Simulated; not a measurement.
In doubt: masses and optical values from hybrid runs of this build are listed as unsure (in some of the runs), which bears on the screening that GW takes from such a start.

The crystal is CsSnBr3 (Pm-3m).

The structure is cubic, space group Pm-3m (No. 221). The conventional cell has a = 5.796 Å, b = 5.796 Å, c = 5.796 Å, α = 90.00°, β = 90.00°, γ = 90.00°. Nearest to Cs lie 12 Br at 4.10 Å. Sn has 6 Br at 2.90 Å nearest. Nearest to Br lie 2 Sn at 2.90 Å and 4 Cs at 4.10 Å. Farther neighbours and most contacts between anions are not listed.

```cif
data_structure
_symmetry_space_group_name_H-M 'P 1'
_symmetry_Int_Tables_number 1
_cell_length_a 5.7956
_cell_length_b 5.7956
_cell_length_c 5.7956
_cell_angle_alpha 90.000
_cell_angle_beta 90.000
_cell_angle_gamma 90.000
_cell_volume 194.67
loop_
_atom_site_label
_atom_site_type_symbol
_atom_site_fract_x
_atom_site_fract_y
_atom_site_fract_z
_atom_site_occupancy
Cs1 Cs 0.00000 0.00000 0.00000 1
Sn2 Sn 0.50000 0.50000 0.50000 1
Br3 Br 0.50000 0.00000 0.50000 1
Br4 Br 0.50000 0.50000 0.00000 1
Br5 Br 0.00000 0.50000 0.50000 1
```

Geometry: measured lattice cell, ions relaxed with PBE; the structure entry is the Materials Project's. The runs that relaxed it are not among those shown. Spin-orbit coupling is left out unless a run names it. PAW set soft_2, made with PBE.

Gaps computed with an electronic-structure code without a self-energy: HSE06 0.80 eV, PBE0 1.39 eV and LDA 0.31 eV.

Q: Estimate the G0W0@HSE06 gap with 4×4×4 mesh, 455 empty bands, screening to 102 eV, default PAW files.

About 1.15 eV: on its mesh the run moves the gap from 0.80 eV by +0.35 eV. Among the scalar-relativistic levels given, PBE0 is nearest (+0.24 eV). Bands and cutoff are finite, so the gap is not at the basis limit. The miss can reach some tenths of an eV and take either sign; the mesh is an error of its own. The 4×4×4 mesh is coarse for this cell (its supercell is 23 Å along the shortest edge). The RPA ε∞ on it, from the HSE06 start, is 11.12; such meshes misread the long-range screening, most where the gap is narrow. This is the ideal cubic cell; many perovskites, halides above all, are cubic only on average, and local tilts or off-centring can widen the gap. The many-body steps are scalar-relativistic: spin-orbit coupling is not in them.

Wall times in the study that this comes from, which may hold more runs than are used here (CsSnBr3, 5 atoms, k-mesh 4×4×4, cutoff 420 eV), all on 1 × NVIDIA H100 80GB HBM3 (shared by up to 6 runs) with 3 threads of AMD EPYC 7R13 (Zen 3), shared host:

| run | level | empty bands | screening cutoff | frequencies | wall time |
| --- | --- | --- | --- | --- | --- |
| SCF and bands | HSE06 | – | – | – | 26 s |
| G0W0 | HSE06 | 455 | 102 eV | contour deformation | 53 s |
| SCF and bands | PBE0 | – | – | – | 21 s |
| SCF and bands | LDA | – | – | – | 3 s |

[Paths, hosts, dates, memory and timing lines, banners, echoed tables and standing remarks are left out of the program output.]

[Logs are printed without paths, hosts, clocks, repeated set-up lines and the standing remarks that a program may print on its own settings, such as how far it seeks lower states.]

[Runs of the session that timed out or met a known fault of the program may be left out.]

[Cells called generated may have been cut or substituted from an entry of the Crystallography Open Database or the Materials Project.]

[Hosts, paths, dates, database ids (printed as entryN), source tags and the programs' standing remarks are cut or masked in the printed files.]
